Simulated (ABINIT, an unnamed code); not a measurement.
# Do two plane-wave codes agree on KRb2InF6 (Fm-3m)?, part 2 of 3

Aim: repeat a many-body step on KRb2InF6 (Fm-3m) in a second program.

ABINIT 10.8.3 and the unnamed code; LDA and many-body steps on it, plane waves. Known limits of the many-body steps: not at the basis limit; no spin-orbit coupling; coarse k mesh.

So far. Step 3 (Screening, 2×2×2 mesh, 202 bands, screening to 141.5 eV): Local fields lower ε∞ by 9 %. On a Γ-centred mesh this coarse the value itself is usually too large, while a short band sum pulls it down. Step 4 (ABINIT, norm-conserving, Godby-Needs plasmon pole): The gap on the mesh goes from 5.27 eV to 8.93 eV, a correction of +3.67 eV.

## Step 6: ABINIT, norm-conserving, contour deformation

This step: G0W0 on LDA, plane waves, norm-conserving pseudopotentials.

Input file run.abi:

```
acell 3*1.0 Angstrom
rprim 
  -0.000000000000 4.545515000000 4.545515000000
  4.545515000000 -0.000000000000 4.545515000000
  4.545515000000 4.545515000000 -0.000000000000
ntypat 4
znucl 19 37 49 9
natom 10
typat 1 2 2 3 4 4 4 4 4 4
xred 
  0.500000000000 0.500000000000 0.500000000000
  0.250000000000 0.250000000000 0.250000000000
  0.750000000000 0.750000000000 0.750000000000
  0.000000000000 -0.000000000000 -0.000000000000
  0.228000000000 0.228000000000 0.772000000000
  0.772000000000 0.772000000000 0.228000000000
  0.772000000000 0.228000000000 0.228000000000
  0.228000000000 0.772000000000 0.772000000000
  0.228000000000 0.772000000000 0.228000000000
  0.772000000000 0.228000000000 0.772000000000
pp_dirpath "pseudos"
pseudos "K.upf, Rb.upf, In.upf, F.upf"
ecut 36
ngkpt 2 2 2
nshiftk 1
shiftk 0 0 0
kptopt 1
chksymbreak 0
istwfk *1
occopt 1
irdwfk 1
optdriver 4
nband 202
gwcalctyp 2
ecutsigx 36
symsigma 1
nkptgw 2
kptgw 
  0.5000000000 0.0000000000 0.0000000000
  0.0000000000 0.0000000000 0.0000000000
bdgw 
  44 47
  43 48
ecuteps 5.2
irdscr 1
gwmem 01
indata_prefix "in"
outdata_prefix "out"
tmpdata_prefix "tmp"
```

On the command line:

```
$ OMP_NUM_THREADS=1 mpirun -n 8 abinit run.abi > log
```

Output:

```text
.Version 10.8.3 of ABINIT. v10.8.2 released Aug 2026.

 Symmetries : space group Fm -3 m (#225); Bravais cF (face-center cubic)
[... echo of the input left out ...]
== DATASET  1 ==================================================================
-   mpi_nproc: 8, omp_nthreads: 1 (-1 if OMP is not activated)

--- !DatasetInfo
iteration_state: {dtset: 1, }
dimensions: {natom: 10, nkpt: 3, mband: 202, nsppol: 1, nspinor: 1, nspden: 1, mpw: 13107, }
cutoff_energies: {ecut:  36.0, pawecutdg:  -1.0, }
electrons: {nelect:   9.00000000E+01, charge:   0.00000000E+00, occopt:   1.00000000E+00, tsmear:   1.00000000E-02, }

 SIGMA: Calculation of the GW corrections

 Based on a program developped by R.W. Godby, V. Olevano, G. Onida, and L. Reining.
 Incorporated in ABINIT by V. Olevano, G.-M. Rignanese, and M. Torrent.
.Using double precision arithmetic ; gwpc =  8

[... cell and pseudopotentials left out ...]
--------------------------------------------------------------------------------

 ==== K-mesh for the wavefunctions ====
 Number of points in the irreducible wedge :     3
[... list of points left out ...]
 Together with 48 symmetry operations and time-reversal symmetry
 yields     8 points in the full Brillouin Zone.

 ==== Q-mesh for screening function ====
 Number of points in the irreducible wedge :     3
[... list of points left out ...]
 Together with 48 symmetry operations and time-reversal symmetry
 yields     8 points in the full Brillouin Zone.

 vcoul_init : cutoff-mode = AUXILIARY_FUNCTION
 q-points for optical limit:   1
     1)      0.000010    0.000020    0.000030
 setmesh: FFT mesh size selected  =    72x   72x   72
          total number of points  =       373248

 Number of electrons calculated from density =   90.0000; Expected =   90.0000
[...]
number of omega for Sigma on real axis              0
 max omega for Sigma on real axis  [eV]           0.00
 zcut for avoiding poles [eV]                     0.10

 EPSILON^-1 parameters (SCR file):
 dimension of the eps^-1 matrix on file            725
 dimension of the eps^-1 matrix used               725
 number of plane-waves for wavefunctions         13107
 number of bands                                   202
 number of q-points in IBZ                           3
 number of frequencies                              24
 number of real frequencies                         16
 number of imag frequencies                          8

 matrix elements of self-energy operator (all in [eV])

 Perturbative Calculation

--- !SelfEnergy_ee
iteration_state: {dtset: 1, }
kpoint     : [   0.500,    0.000,    0.000, ]
spin       : 1
KS_gap     :    6.662
QP_gap     :   10.713
Delta_QP_KS:    4.052
data: !SigmaeeData |
     Band     E0 <VxcDFT>   SigX SigC(E0)      Z dSigC/dE  Sig(E)    E-E0       E
       44  -1.439 -23.263 -30.029   4.878   0.792  -0.263 -24.758  -1.496  -2.935
       44   0.000   0.000   0.000   0.000   0.000   0.000   0.000   0.000   0.000
       45  -1.439 -23.263 -30.029   4.878   0.792  -0.263 -24.758  -1.496  -2.935
[...]
--- !SelfEnergy_ee
iteration_state: {dtset: 1, }
kpoint     : [   0.000,    0.000,    0.000, ]
spin       : 1
KS_gap     :    5.358
QP_gap     :    9.170
Delta_QP_KS:    3.812
data: !SigmaeeData |
     Band     E0 <VxcDFT>   SigX SigC(E0)      Z dSigC/dE  Sig(E)    E-E0       E
[...]
48   7.409  -8.254  -3.378  -2.494   0.891  -0.123  -6.132   2.122   9.531
       48   0.000   0.000   0.000  -0.000   0.000   0.000  -0.000  -0.000  -0.000

== END DATASET(S) ==============================================================
================================================================================

 -outvars: echo values of variables after computation  --------
           etotal      0.0000000000E+00
            nband         202
             nkpt           3
          spgroup         225
 [... the other variables as echoed above ...]

 Calculation completed.
```

This step gave:

```yaml
g0w0_gap_on_the_points_computed: 8.897 eV
starting_gap_on_the_mesh: 5.266 eV
k_of_the_valence_top: 0.5, 0, 0
k_of_the_conduction_bottom: 0, 0, 0
z_at_the_valence_top: 0.792
z_at_the_conduction_bottom: 0.878
least_direct_g0w0_gap_on_the_computed_points: 9.17 eV
```

Against G0W0 in ABINIT (2×2×2 mesh, 202 bands, screening to 141.5 eV, Godby-Needs plasmon pole), the gap moves by −0.037 eV.

## Step 7: unnamed code, norm-conserving, Godby-Needs plasmon pole

This step: unnamed code; G0W0 on LDA, plane waves, norm-conserving pseudopotentials.

G0W0 replaces the xc potential by the self-energy, built once from these orbitals. Only a window of levels is corrected, while the sums run over the empty bands that the input names.

Input file input.yaml:

```yaml
crystal:
  lattice:
    - [0.0, 4.545515, 4.545515]
    - [4.545515, 0.0, 4.545515]
    - [4.545515, 4.545515, 0.0]
  atoms:
    - { symbol: K, position: [0.5, 0.5, 0.5] }
    - { symbol: Rb, position: [0.25, 0.25, 0.25] }
    - { symbol: Rb, position: [0.75, 0.75, 0.75] }
    - { symbol: In, position: [0.0, 0.0, 0.0] }
    - { symbol: F, position: [0.228, 0.228, 0.772] }
    - { symbol: F, position: [0.772, 0.772, 0.228] }
    - { symbol: F, position: [0.772, 0.228, 0.228] }
    - { symbol: F, position: [0.228, 0.772, 0.772] }
    - { symbol: F, position: [0.228, 0.772, 0.228] }
    - { symbol: F, position: [0.772, 0.228, 0.772] }
kpoints:
  mp_grid: { grid: [2, 2, 2] }
hamiltonian:
  xc: lda
  pseudopotentials: { kind: nc, accuracy: stringent }
scf:
  occupations: { method: fixed }
gw:
  n_empty_bands: 157
  ecut_chi: 141.5
  qp_bands: [v2, c2]
  qp_kpoints: [[0.5, 0.0, 0.0], [0.0, 0.0, 0.0]]
  screening: { model: godby_needs }
  pair_densities: pseudo
  plasmon_pole_fit_frequency: 25.7033
basis:
  ecutwfc: 979.61
```

On the command line:

```
$ dft run input.yaml --threads 8 --pin off --max-ram 14745MiB --backend cpu --events-out ev --progress --plain --runs-dir out
```

Output:

```text
Warning: basis.ecutwfc = 979.61 eV is below the records' recommended 1142.878222 eV, and the density's cutoff is lower with it unless basis.ecutrho_ratio is high enough to keep the records' density cutoff: compare with a run at a higher cutoff
Engine: dft, x86_64-unknown-linux-gnu
Pseudopotentials: kind: nc
Pseudopotential: K, nc, valence charge 9, recommended cutoff 979.609905 eV (normal), K.nc.paw (PseudoDojo's, or run here from an input of PseudoDojo's; its table is named by hamiltonian.pseudopotentials.accuracy)
Pseudopotential: Rb, nc, valence charge 9, recommended cutoff 571.439111 eV (normal), Rb.nc.paw (PseudoDojo's, or run here from an input of PseudoDojo's; its table is named by hamiltonian.pseudopotentials.accuracy)
Pseudopotential: In, nc, valence charge 21, recommended cutoff 1115.666836 eV (normal), In.nc.paw (PseudoDojo's, or run here from an input of PseudoDojo's; its table is named by hamiltonian.pseudopotentials.accuracy)
Pseudopotential: F, nc, valence charge 7, recommended cutoff 1142.878222 eV (normal), F.nc.paw (PseudoDojo's, or run here from an input of PseudoDojo's; its table is named by hamiltonian.pseudopotentials.accuracy)
Functional definition: SPW92
  exchange = slater_x
  correlation = pw_c
Crystal: 10 atoms, lattice volume = 187.836 Å³
Basis set: ecut = 979.61 eV, 13107 PW (Γ)
Bands: 55, of which v1, the nominal top of the filled ones, is band 45 counted from 1 (44 counted from 0)
Symmetry: 48 space group operations
Space group: Fm-3m (ITA 225), of the structure as read, at distance tolerance 5.7e-5 Å
k-points: 3 of 8
Non-local potential: K, projectors of the file, l = 0: 2, l = 1: 2, l = 2: 2
Non-local potential: Rb, projectors of the file, l = 0: 2, l = 1: 2, l = 2: 2
Non-local potential: In, projectors of the file, l = 0: 2, l = 1: 2, l = 2: 2
Non-local potential: F, projectors of the file, l = 0: 2, l = 1: 2, l = 2: 1
Initial density: superposition of atomic densities (chi_scale 0.1, normalization cell, long waves kept (reshape's long-wave potential 0.01 eV rms))
Initial wavefunctions: pseudopotential atomic-orbital guess
Functional: x = slater, c = lda
SCF iter   1: F=—  HF=-11754.578378 eV  |F-HF|=—  |Δ(HF+E_count)|=         —  Δρ=1.70e-1  dr2=4.49e1  ethr=3.10e-3  ⟨swp⟩=6.3  Hψ=793  notcnv=0  defer=16
preconditioner: auto → Resta (q_TF=auto, 2.413 Å⁻¹)  ε∞=3.3  [insulator: Δε(μ)=2.565 eV  Ē_g=15.501 eV  n_scr=58 (ndim 8)  ℏωp=23.6 eV  f_vac=0.013  ε∞_Penn≈3.3]
SCF iter   2: F=—  HF=-11741.551987 eV  |F-HF|=—  |Δ(HF+E_count)|=    1.30e1  Δρ=5.22e-2  dr2=3.59e0  ethr=3.10e-3  ⟨swp⟩=5.0  Hψ=432  notcnv=0  defer=19
SCF iter   3: F=—  HF=-11740.387570 eV  |F-HF|=—  |Δ(HF+E_count)|=    1.16e0  Δρ=1.72e-2  dr2=7.95e-1  ethr=3.10e-3  ⟨swp⟩=3.0  Hψ=298  notcnv=0  defer=23
SCF iter   4: F=—  HF=-11740.037648 eV  |F-HF|=—  |Δ(HF+E_count)|=   3.50e-1  Δρ=6.01e-3  dr2=1.06e-1  ethr=8.84e-4  ⟨swp⟩=3.0  Hψ=252  notcnv=0  defer=23
SCF iter   5: F=—  HF=-11739.996445 eV  |F-HF|=—  |Δ(HF+E_count)|=   4.12e-2  Δρ=1.23e-3  dr2=3.51e-3  ethr=1.18e-4  ⟨swp⟩=3.0  Hψ=300  notcnv=0  defer=23
SCF iter   6: F=—  HF=-11739.996368 eV  |F-HF|=—  |Δ(HF+E_count)|=   7.67e-5  Δρ=3.36e-4  dr2=1.33e-4  ethr=3.90e-6  ⟨swp⟩=3.3  Hψ=270  notcnv=0  defer=23
SCF iter   7: F=—  HF=-11739.996404 eV  |F-HF|=—  |Δ(HF+E_count)|=   3.59e-5  Δρ=4.94e-5  dr2=3.78e-6  ethr=1.48e-7  ⟨swp⟩=2.0  Hψ=279  notcnv=0  defer=22
SCF iter   8: F=—  HF=-11739.996407 eV  |F-HF|=—  |Δ(HF+E_count)|=   3.44e-6  Δρ=1.16e-5  dr2=2.07e-7  ethr=4.20e-9  ⟨swp⟩=2.0  Hψ=270  notcnv=0  defer=21
SCF iter   9: F=-11739.996407 eV  HF=-11739.996407 eV  |F-HF|=1.05e-9  |Δ(HF+E_count)|=   1.15e-7  Δρ=1.92e-6  dr2=8.62e-9  ethr=1.11e-10  ⟨swp⟩=19.3  Hψ=961  notcnv=0
SCF 1 converged in 9 iterations: F = -11739.996407 eV  dr2 = 8.62e-9
NSCF: frozen V_eff on 3 k-points
G₀W₀ screening: q 1/3
[... further progress lines ...]
NSCF: frozen V_eff on 1 k-points
NSCF: frozen V_eff on 1 k-points
SCF converged after 9 iterations
Free energy (F): -11739.996407 eV
Harris-Foulkes:  -11739.996407 eV  (|F-HF|=1.05e-9)
Internal energy: -11739.996407 eV  (E = F + TS)
E sigma→0 (E₀):  -11739.996407 eV
Fermi energy:    1.583891 eV
--- Per-component energies (eV) ---
  E_band       = -1131.809144
  E_kinetic    = 5158.117213
  E_local      = -12214.105214  (includes V_loc(G=0)·N_el)
  E_nonlocal   = -862.158483
  E_hartree    = 4435.671299
  E_xc         = -2196.313461
  E_vxc        = -2085.002693  (∫ρ·V_xc dr)
  E_ewald      = -6061.207762
  E_smearing   = -0.000000  (= −TS)
  E_closure    = 0.000000  (closes the sum)
  Σ components = -11739.996407   (vs F -11739.996407, Δ=0.00e0)
--- Band table (eV) ---
  k-point 0: bands = [... 41 lower, 1.2799, 1.4918, 1.4918, 1.4918, 6.8481, 10.4289, 10.4289, 10.6726, ... 6 higher]
  k-point 1: bands = [... 41 lower, 1.3459, 1.3934, 1.5839, 1.5839, 8.2442, 9.5117, 11.2035, 11.2115, ... 6 higher]
  k-point 2: bands = [... 41 lower, 1.2048, 1.2048, 1.2790, 1.4821, 8.3411, 9.5725, 10.7784, 10.9901, ... 6 higher]
--- G₀W₀: ω_p = 25.7033 eV, 8 q-points, 157 empty bands' worth ---
  eigenvalues of the whole cell's RPA ε∞ on this k-mesh (on a slab, of 1 + 4πα/V) = 2.0801, 2.0801, 2.0801; static W/v taken at q = 0 is 0.480753
  GN-PPA: 1010096/4160249 pairs with Re ω̃² < 0 across q-mesh
    ik  band        ε_KS         Σx   Σc(E_QP)       V_xc       Z   E_QP_lin       E_QP  E_QP is
     0    44      1.4918   -30.1899     6.0595   -22.0992  0.7963    -0.5666    -0.5394  root
     0    45      1.4918   -30.1899     6.0595   -22.0992  0.7963    -0.5666    -0.5394  root
     0    46      6.8481    -6.9518    -2.7752   -11.7150  0.8810     8.8486     8.8362  root
     0    47     10.4289    -3.3785    -2.9044    -8.2549  0.8964    12.4174    12.4010  root
     1    44      1.5839   -30.6260     5.5228   -23.2616  0.8048    -0.2770    -0.2577  root
     1    45      1.5839   -30.6260     5.5228   -23.2616  0.8048    -0.2770    -0.2577  root
     1    46      8.2442   -10.5761    -2.6197   -15.6211  0.8637    10.6859    10.6694  root
     1    47      9.5117    -5.4570    -2.8826   -10.2574  0.8834    11.4426    11.4296  root
```

Wall time 6.8 s (8 threads); peak memory 1.5 GiB; 45 s of CPU time.

This step gave:

| Quantity | Value |
| --- | --- |
| G0W0 gap on the points computed | 9.094 eV |
| starting gap on the mesh | 5.264 eV |
| Z at the valence top | 0.8048 |
| Z at the conduction bottom | 0.8810 |
| k of the valence top | 0, 0, -0.5 |
| k of the conduction bottom | 0, 0, 0 |
| gap by the linearised equation | 9.126 eV |

Against G0W0 in ABINIT (2×2×2 mesh, 202 bands, screening to 141.5 eV, Godby-Needs plasmon pole), the gap moves by +0.160 eV.

(Continued in part 3 of 3.)

[Paths, hosts, dates, memory and timing lines, banners, echoed tables and standing remarks are left out of the program output.]

[Logs are printed without paths, hosts, clocks, repeated set-up lines and the standing remarks that a program may print on its own settings, such as how far it seeks lower states.]

[Runs of the session that timed out or met a known fault of the program may be left out.]

[Hosts, paths, dates, database ids (printed as entryN), source tags and the programs' standing remarks are cut or masked in the printed files.]

[G0W0 gaps are taken among the corrected bands and points alone; a level outside them can change the order at an edge.]

[Where the unnamed code stands beside ABINIT at settings called matched, ABINIT's density can come from a denser mesh and the files from another edition; pairs whose starting gaps differed by over 0.03 eV were left out, so agreement reads better than it is.]
